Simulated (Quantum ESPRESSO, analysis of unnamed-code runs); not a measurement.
# MgF2 (P4_2/mnm), nudged elastic band: V_F hop (2.6 Å) (q = 0) (Quantum ESPRESSO)

How high is the barrier when F changes place in MgF2 (P4_2/mnm)? The case: V_F hop (2.6 Å), charge 0, in a cell of 72 host atoms with 1 F taken out.

Calculated with Quantum ESPRESSO 7.5; Quantum ESPRESSO plane-wave DFT, PBEsol, GBRV 1.5 PBEsol potentials; nudged elastic band between two relaxed defect structures.

This is a report of a sequence of runs, with most program output left out.

## 1. The structure

The cell holds 71 atoms: 24 Mg and 47 F. Cell: a = 9.195 Å, b = 9.195 Å, c = 9.131 Å, α = 90.0°, β = 90.0°, γ = 90.0°. It derives from MgF2 (space group P4_2/mnm). Nearest the centre at fractional (0.500, 0.500, 0.500): F47 at 1.29 Å, Mg61 at 1.50 Å, Mg67 at 1.50 Å, F64 at 2.46 Å, F70 at 2.47 Å, F9 at 2.51 Å, F15 at 2.51 Å, Mg42 at 3.24 Å.

The cell's shortest repeat is 9.1 Å.

## 2. Relaxation of the start point, charge 0

A barrier is counted from a minimum, so both ends are relaxed first. Small random displacements break the symmetry of the ideal sites, so that the defect can distort if it gains by it. The cell holds an odd number of electrons, so the run is spin-polarised with the moment held at 1 μB.

The input, pw.in:

```
&CONTROL
  calculation = 'relax'
  prefix = 'pwscf'
  outdir = './tmp'
  pseudo_dir = './pseudo'
  tprnfor = .true.
  disk_io = 'low'
  nstep = 70
  forc_conv_thr = 0.00078
  etot_conv_thr = 0.0001
/
&SYSTEM
  ibrav = 0
  nat = 71
  ntyp = 2
  ecutwfc = 36
  ecutrho = 288
  nbnd = 289
  occupations = 'fixed'
  nspin = 2
  starting_magnetization(1) = 0.05
  starting_magnetization(2) = 0.0714
  tot_magnetization = 1
  nosym = .true.
/
&ELECTRONS
  conv_thr = 7d-08
  electron_maxstep = 100
  mixing_beta = 0.3
/
&IONS
  ion_dynamics = 'bfgs'
/
ATOMIC_SPECIES
Mg    24.3050 mg_pbesol_v1.4.uspp.F.UPF
F     18.9984 f_pbesol_v1.4.uspp.F.UPF
CELL_PARAMETERS angstrom
   9.1949209707    0.0000000000    0.0000000000
   0.0000000000    9.1949209707    0.0000000000
   0.0000000000    0.0000000000    9.1306547926
ATOMIC_POSITIONS crystal
Mg     0.2500098987    0.2524039264    0.1644452254
Mg    -0.0020633081   -0.0010533736   -0.0023136004
F      0.3486812712    0.3516038964   -0.0011317025
F      0.3991220454    0.1003865612    0.1680185953
F      0.1518231518    0.1482156957   -0.0001025864
F      0.0999787726    0.3986821414    0.1657156894
Mg     0.2478932736    0.2485710758    0.4979448271
Mg    -0.0005822716   -0.0031392002    0.3340099274
[... 59 atom lines left out ...]
F      0.8506694156    0.8497622494    0.6688366378
F      0.9037656668    0.6003685880    0.8319158093
F      0.6488728807    0.6527056449    0.6651030704
F      0.5985220262    0.9029402806    0.8304074418
K_POINTS gamma
```

Started as:

```bash
OMP_NUM_THREADS=1 mpirun -n 4 pw.x -in pw.in > pw.out
```

It took 9.5 min on 4 MPI ranks of Arm Neoverse V2, shared host; peak memory 1.6 GiB.

The steps of the relaxation:

```tsv
step	energy less that of the first step (eV)
0	0.0000
1	-0.1302
2	-0.2208
3	-0.2491
4	-0.2566
5	-0.2637
6	-0.2703
7	-0.2726
8	-0.2748
9	-0.2769
10	-0.2779
11	-0.2787
12	-0.2793
13	-0.2797
14	-0.2800
```

The atoms that moved most (Å):

```tsv
atom	dx	dy	dz	length
F47	-0.025	0.040	-0.022	0.052
Mg61	0.008	0.014	-0.039	0.042
Mg67	-0.001	-0.022	0.036	0.042
F33	0.014	-0.006	0.038	0.041
F46	-0.039	0.010	0.005	0.041
F27	0.009	-0.038	0.011	0.040
F28	0.024	-0.030	0.009	0.040
F44	-0.028	0.022	-0.017	0.039
```

Neighbours of F47 at the end:

```tsv
atom	distance (Å)
Mg61	1.984
Mg67	1.984
Mg42	1.994
F15	2.787
F64	2.787
F70	2.788
F9	2.789
F52	2.811
F46	2.813
F50	2.815
F44	2.816
```

Numbers from this step:

| Item | Value |
| --- | --- |
| total moment | 1.000 μB |
| integral of the absolute spin density | 1.016 μB |
| highest filled level | 7.273 eV |
| lowest empty level | 8.562 eV |
| r.m.s. move of the farther half of the atoms | 0.003993 Å |
| largest move from the ideal geometry of this structure, a common shift of the far atoms taken out | 0.03349 Å |

The relaxation gained 0.280 eV and ended with a largest force component of 0.019 eV/Å.

## 3. Relaxation of the end point, charge 0

The end point is relaxed in the same cell and settings, so that the two energies compare. Atoms more than 3.2 Å from the middle of the hop start where the first relaxation left them, the nearer ones on or close to their ideal places, with small random displacements.

The input, pw.in:

```
&CONTROL
  calculation = 'relax'
  prefix = 'pwscf'
  outdir = './tmp'
  pseudo_dir = './pseudo'
  tprnfor = .true.
  disk_io = 'low'
  nstep = 70
  forc_conv_thr = 0.00078
  etot_conv_thr = 0.0001
/
&SYSTEM
  ibrav = 0
  nat = 71
  ntyp = 2
  ecutwfc = 36
  ecutrho = 288
  nbnd = 289
  occupations = 'fixed'
  nspin = 2
  starting_magnetization(1) = 0.05
  starting_magnetization(2) = 0.0714
  tot_magnetization = 1
  nosym = .true.
/
&ELECTRONS
  conv_thr = 7d-08
  electron_maxstep = 100
  mixing_beta = 0.3
/
&IONS
  ion_dynamics = 'bfgs'
/
ATOMIC_SPECIES
Mg    24.3050 mg_pbesol_v1.4.uspp.F.UPF
F     18.9984 f_pbesol_v1.4.uspp.F.UPF
CELL_PARAMETERS angstrom
   9.1949209707    0.0000000000    0.0000000000
   0.0000000000    9.1949209707    0.0000000000
   0.0000000000    0.0000000000    9.1306547926
ATOMIC_POSITIONS crystal
Mg     0.2483579012    0.2498305646    0.1664240688
Mg    -0.0000488620   -0.0005151505   -0.0010921928
[... 4 atom lines left out ...]
Mg     0.2489108977    0.2506499959    0.5002499725
[... 1 atom line left out ...]
F      0.3484769577    0.3485334495    0.3322402528
[... 5 atom lines left out ...]
F      0.3478523217    0.3493752142    0.6667833743
[... 9 atom lines left out ...]
Mg     0.2511257840    0.7494087153    0.5010039270
[... 16 atom lines left out ...]
Mg     0.7502257363    0.2500480334    0.5006030266
[... 4 atom lines left out ...]
F      0.4005725709    0.5990544427    0.4996360725
[... 5 atom lines left out ...]
F      0.5991217977    0.4007821392    0.8327189633
[... 6 atom lines left out ...]
Mg     0.7493377074    0.7496014015    0.4991190016
Mg     0.4990534702    0.5005207158    0.3332070859
[... 2 atom lines left out ...]
F      0.6510886133    0.6524589135    0.3335397921
[... 2 atom lines left out ...]
Mg     0.5004279767    0.5009613604    0.6663901393
[... 2 atom lines left out ...]
F      0.6515594963    0.6504007561    0.6664232231
F      0.5995993288    0.9012894380    0.8341472644
K_POINTS gamma
```

The job ended after 6.4 min (4 MPI ranks; peak memory 1.6 GiB).

The steps of the relaxation:

```tsv
step	energy less that of the first step (eV)
0	0.0000
1	-0.0238
2	-0.0387
3	-0.0461
4	-0.0474
5	-0.0488
6	-0.0502
7	-0.0506
8	-0.0511
9	-0.0516
```

The atoms that moved most (Å):

```tsv
atom	dx	dy	dz	length
F47	0.031	-0.030	0.002	0.043
Mg67	-0.004	-0.011	0.020	0.023
F63	0.019	0.007	-0.006	0.021
Mg61	0.008	-0.008	-0.018	0.021
Mg55	-0.018	0.006	0.002	0.019
F53	-0.005	0.003	0.018	0.019
F33	0.006	0.003	-0.017	0.018
F10	-0.001	-0.017	0.002	0.017
```

Neighbours of F47 at the end:

```tsv
atom	distance (Å)
Mg61	1.983
Mg67	1.983
Mg25	1.993
F64	2.782
F15	2.784
F9	2.784
F70	2.786
F28	2.814
F34	2.814
F27	2.815
F32	2.816
```

Read from the output:

| Item | Value |
| --- | --- |
| total moment | 1.0000 μB |
| integral of the absolute spin density | 1.016 μB |
| highest filled level | 7.272 eV |
| lowest empty level | 8.561 eV |
| r.m.s. move of the farther half of the atoms | 0.003089 Å |
| largest move from the ideal geometry of this structure, a common shift of the far atoms taken out | 0.03478 Å |

The relaxation gained 0.052 eV and ended with a largest force component of 0.018 eV/Å. The end lies within 1 meV of the start.

## 4. Nudged elastic band, charge 0

3 movable images are laid between the ends by interpolation. Each image feels the true force across the path and a spring force along it. The highest image is set to climb to the top of the path.

This step: Quantum ESPRESSO plane-wave DFT, PBEsol, GBRV 1.5 PBEsol potentials; nudged elastic band between two relaxed defect structures.

The input, neb.in:

```
BEGIN
BEGIN_PATH_INPUT
&PATH
  restart_mode = 'from_scratch'
  string_method = 'neb'
  nstep_path = 45
  ds = 1.5
  opt_scheme = 'broyden'
  num_of_images = 5
  k_max = 0.3
  k_min = 0.2
  CI_scheme = 'auto'
  path_thr = 0.06
/
END_PATH_INPUT
BEGIN_ENGINE_INPUT
&CONTROL
  prefix = 'pwscf'
  outdir = './tmp'
  pseudo_dir = './pseudo'
  disk_io = 'low'
/
&SYSTEM
  ibrav = 0
  nat = 71
  ntyp = 2
  ecutwfc = 36
  ecutrho = 288
  nbnd = 289
  occupations = 'fixed'
  nspin = 2
  starting_magnetization(1) = 0.05
  starting_magnetization(2) = 0.0714
  tot_magnetization = 1
  nosym = .true.
/
&ELECTRONS
  conv_thr = 7d-08
  electron_maxstep = 100
  mixing_beta = 0.3
/
ATOMIC_SPECIES
Mg    24.3050 mg_pbesol_v1.4.uspp.F.UPF
F     18.9984 f_pbesol_v1.4.uspp.F.UPF
CELL_PARAMETERS angstrom
   9.1949209707    0.0000000000    0.0000000000
   0.0000000000    9.1949209707    0.0000000000
   0.0000000000    0.0000000000    9.1306547926
BEGIN_POSITIONS
FIRST_IMAGE
ATOMIC_POSITIONS crystal
Mg     0.2488832634    0.2496459512    0.1662850175
Mg    -0.0003042685   -0.0006139245   -0.0001562657
F      0.3480016987    0.3477794200   -0.0001650344
F      0.4006369988    0.0984709094    0.1668384848
F      0.1501916520    0.1515274189   -0.0003163902
F      0.0977251393    0.4014641005    0.1663925357
Mg     0.2492778239    0.2501792793    0.4997314236
Mg    -0.0006124568   -0.0002496561    0.3334364065
F      0.3475988232    0.3489471555    0.3327685492
F      0.4008328442    0.0986528824    0.5000352347
F      0.1507009762    0.1514239394    0.3331797290
F      0.0968450316    0.4006767948    0.4996226716
Mg     0.2488881790    0.2497548568    0.8332600565
Mg    -0.0006866674   -0.0002139724    0.6662907190
F      0.3473545894    0.3492394216    0.6666234059
F      0.4007756290    0.0985123372    0.8331042578
F      0.1505319436    0.1515910555    0.6663456926
F      0.0977481235    0.4015508281    0.8332466694
Mg     0.2499325806    0.7498097951    0.1663522875
Mg    -0.0005290976    0.5001526473   -0.0002317067
F      0.3478564924    0.8490877054   -0.0000702475
F      0.4011773682    0.5984830674    0.1650428424
F      0.1505587110    0.6519151177   -0.0001156191
F      0.0984159585    0.9014557921    0.1668775657
Mg     0.2503395621    0.7493605868    0.4998178270
Mg    -0.0007488115    0.4998943017    0.3331479929
F      0.3489922361    0.8475170024    0.3336212391
F      0.1519710633    0.6505616560    0.3335328593
F      0.0984573646    0.9012514930    0.4999262612
Mg     0.2498525990    0.7499117799    0.8334098054
Mg    -0.0006541761    0.4999049002    0.6663855546
F      0.3492430239    0.8473675447    0.6662869099
F      0.4009950144    0.5983692012    0.8349318940
F      0.1520116989    0.6506388947    0.6661832916
F      0.0983451547    0.9014037516    0.8327355141
Mg     0.7499974826    0.2496428746    0.1664227719
Mg     0.4993689198    0.0002753327   -0.0000043886
F      0.8481799278    0.3485000876   -0.0001572636
F      0.9010839496    0.0982430322    0.1666169730
F      0.6511305262    0.1513648557   -0.0000118387
F      0.5984048763    0.4010239270    0.1662374734
Mg     0.7489411089    0.2505131281    0.4998649526
Mg     0.4997023518    0.0002647679    0.3334328417
F      0.8472643732    0.3488861057    0.3333769819
F      0.9004425366    0.0985616075    0.4998855603
F      0.6504048726    0.1523535009    0.3332635167
F      0.5954332089    0.4036583087    0.5000635509
Mg     0.7499450695    0.2497047799    0.8333606725
Mg     0.4999213454    0.0002340496    0.6665902385
F      0.8473698350    0.3489419274    0.6664221967
F      0.9008769755    0.0980786831    0.8331668048
F      0.6506168818    0.1523925753    0.6664718206
F      0.5981541664    0.4008180018    0.8336117434
Mg     0.7493325481    0.7499861464    0.1664927231
Mg     0.4999857278    0.4990761024   -0.0000403224
F      0.8481804634    0.8484109619    0.0000725531
F      0.9007342670    0.5981966852    0.1665054687
F      0.6512235936    0.6511331459   -0.0000517118
F      0.5979832132    0.9016547006    0.1667034471
Mg     0.7490862586    0.7498131764    0.5000207530
Mg     0.4993391297    0.4997621921    0.3313427377
F      0.8480393055    0.8481061096    0.3332706537
F      0.9007041791    0.5985769262    0.4998560546
F      0.6501360889    0.6515164098    0.3332382346
F      0.5990987792    0.9026494951    0.4999443194
Mg     0.7494935664    0.7501183903    0.8334979508
Mg     0.4991469990    0.5000662407    0.6685502569
F      0.8479088925    0.8483015029    0.6666496243
F      0.9009409017    0.5986000314    0.8329930157
F      0.6502090673    0.6516431188    0.6668258083
F      0.5984880974    0.9019466833    0.8334192785
INTERMEDIATE_IMAGE
ATOMIC_POSITIONS crystal
Mg     0.2488508339    0.2495801419    0.1662597639
Mg    -0.0003321439   -0.0005493123   -0.0001608462
[... 69 atom lines left out ...]
INTERMEDIATE_IMAGE
ATOMIC_POSITIONS crystal
Mg     0.2488396098    0.2495258161    0.1662519784
Mg    -0.0003255574   -0.0005232346   -0.0001589278
[... 69 atom lines left out ...]
INTERMEDIATE_IMAGE
ATOMIC_POSITIONS crystal
Mg     0.2488692497    0.2495116016    0.1662844276
Mg    -0.0003427135   -0.0004747046   -0.0001324165
[... 69 atom lines left out ...]
LAST_IMAGE
ATOMIC_POSITIONS crystal
Mg     0.2489053482    0.2495141364    0.1663398854
Mg    -0.0003708928   -0.0004097426   -0.0001362072
[... 4 atom lines left out ...]
Mg     0.2494379380    0.2499463437    0.4998227747
[... 1 atom line left out ...]
F      0.3479574106    0.3485007514    0.3328841698
[... 5 atom lines left out ...]
F      0.3479164733    0.3486049544    0.6666970710
[... 9 atom lines left out ...]
Mg     0.2502662457    0.7492360055    0.4998698304
[... 16 atom lines left out ...]
Mg     0.7489972639    0.2505684624    0.4997784291
[... 4 atom lines left out ...]
F      0.4034446439    0.5958224987    0.4997398503
[... 5 atom lines left out ...]
F      0.5980493145    0.4011623667    0.8345253659
[... 6 atom lines left out ...]
Mg     0.7493149471    0.7498210785    0.4998857090
Mg     0.4994574688    0.4996615358    0.3311471694
[... 2 atom lines left out ...]
F      0.6506670423    0.6511958385    0.3331537235
[... 2 atom lines left out ...]
Mg     0.4995427202    0.4998058289    0.6684182091
[... 2 atom lines left out ...]
F      0.6509366881    0.6510490095    0.6667627969
F      0.5981376606    0.9017967324    0.8331787667
END_POSITIONS
K_POINTS gamma
END_ENGINE_INPUT
END
```

Started as:

```bash
OMP_NUM_THREADS=1 mpirun -n 4 neb.x -ni 2 -inp neb.in > neb.out
```

It took 32 min on 4 MPI ranks; peak memory 2.7 GiB.

Images along the path:

```tsv
image	path (Å)	energy (eV)	F47: x, y, z (Å)
0	0.000	0.0000	5.475, 3.712, 4.566
1	0.756	0.9267	5.004, 4.182, 4.564
2	1.379	1.6714	4.590, 4.595, 4.564
3	2.001	0.9285	4.178, 5.009, 4.564
4	2.755	0.0006	3.710, 5.479, 4.563
```

Numbers from this step:

```
barrier forward  : 1.671 eV
barrier backward : 1.671 eV
end less start   : 6.32e-4 eV
hop length       : 2.498 Å
```

The band met its tolerance of 0.06 eV/Å after 9 iterations, with image 2 on top (the start counts as 0). F47, which moves farthest between the ends, has 3 Mg at 1.98 Å nearest at the start and 2 Mg at 1.78 Å at the top.

## 5. Outcome

```yaml
barrier_forward: 1.67 eV
barrier_backward: 1.67 eV
end_less_start: 0.00 eV
hop_length: 2.50 Å
band_iterations_as_the_log_counts_them: 9
```

What this shows: The top of the band lies 1.67 eV above the start and 1.67 eV above the end, which are alike in energy and neighbours. No record shows where the unpaired electron stands at the top, which bears on this barrier. With an assumed prefactor of 1e13 per second it gives one hop a second along this one path at about 650 K; whether such hops link up through the crystal wasn't checked. At the top F47 stands 1.78 Å from its nearest Mg, 0.20 Å closer than at the start. The order of the top as a saddle was not checked for all atoms, so a bent path could be lower. Keep in mind: sampling at the zone centre alone can move energies of charged and open-shell states by tenths of an eV or more in cells of this size; PBEsol makes the gap too small and tends to spread out bound carriers. The cutoff of 36 Ry is under the 40 Ry advised for these potentials.

[Logs are printed without paths, hosts, clocks, repeated set-up lines and the standing remarks that a program may print on its own settings, such as how far it seeks lower states.]

[Hosts, paths, dates, database ids (printed as entryN), source tags and the programs' standing remarks are cut or masked in the printed files.]
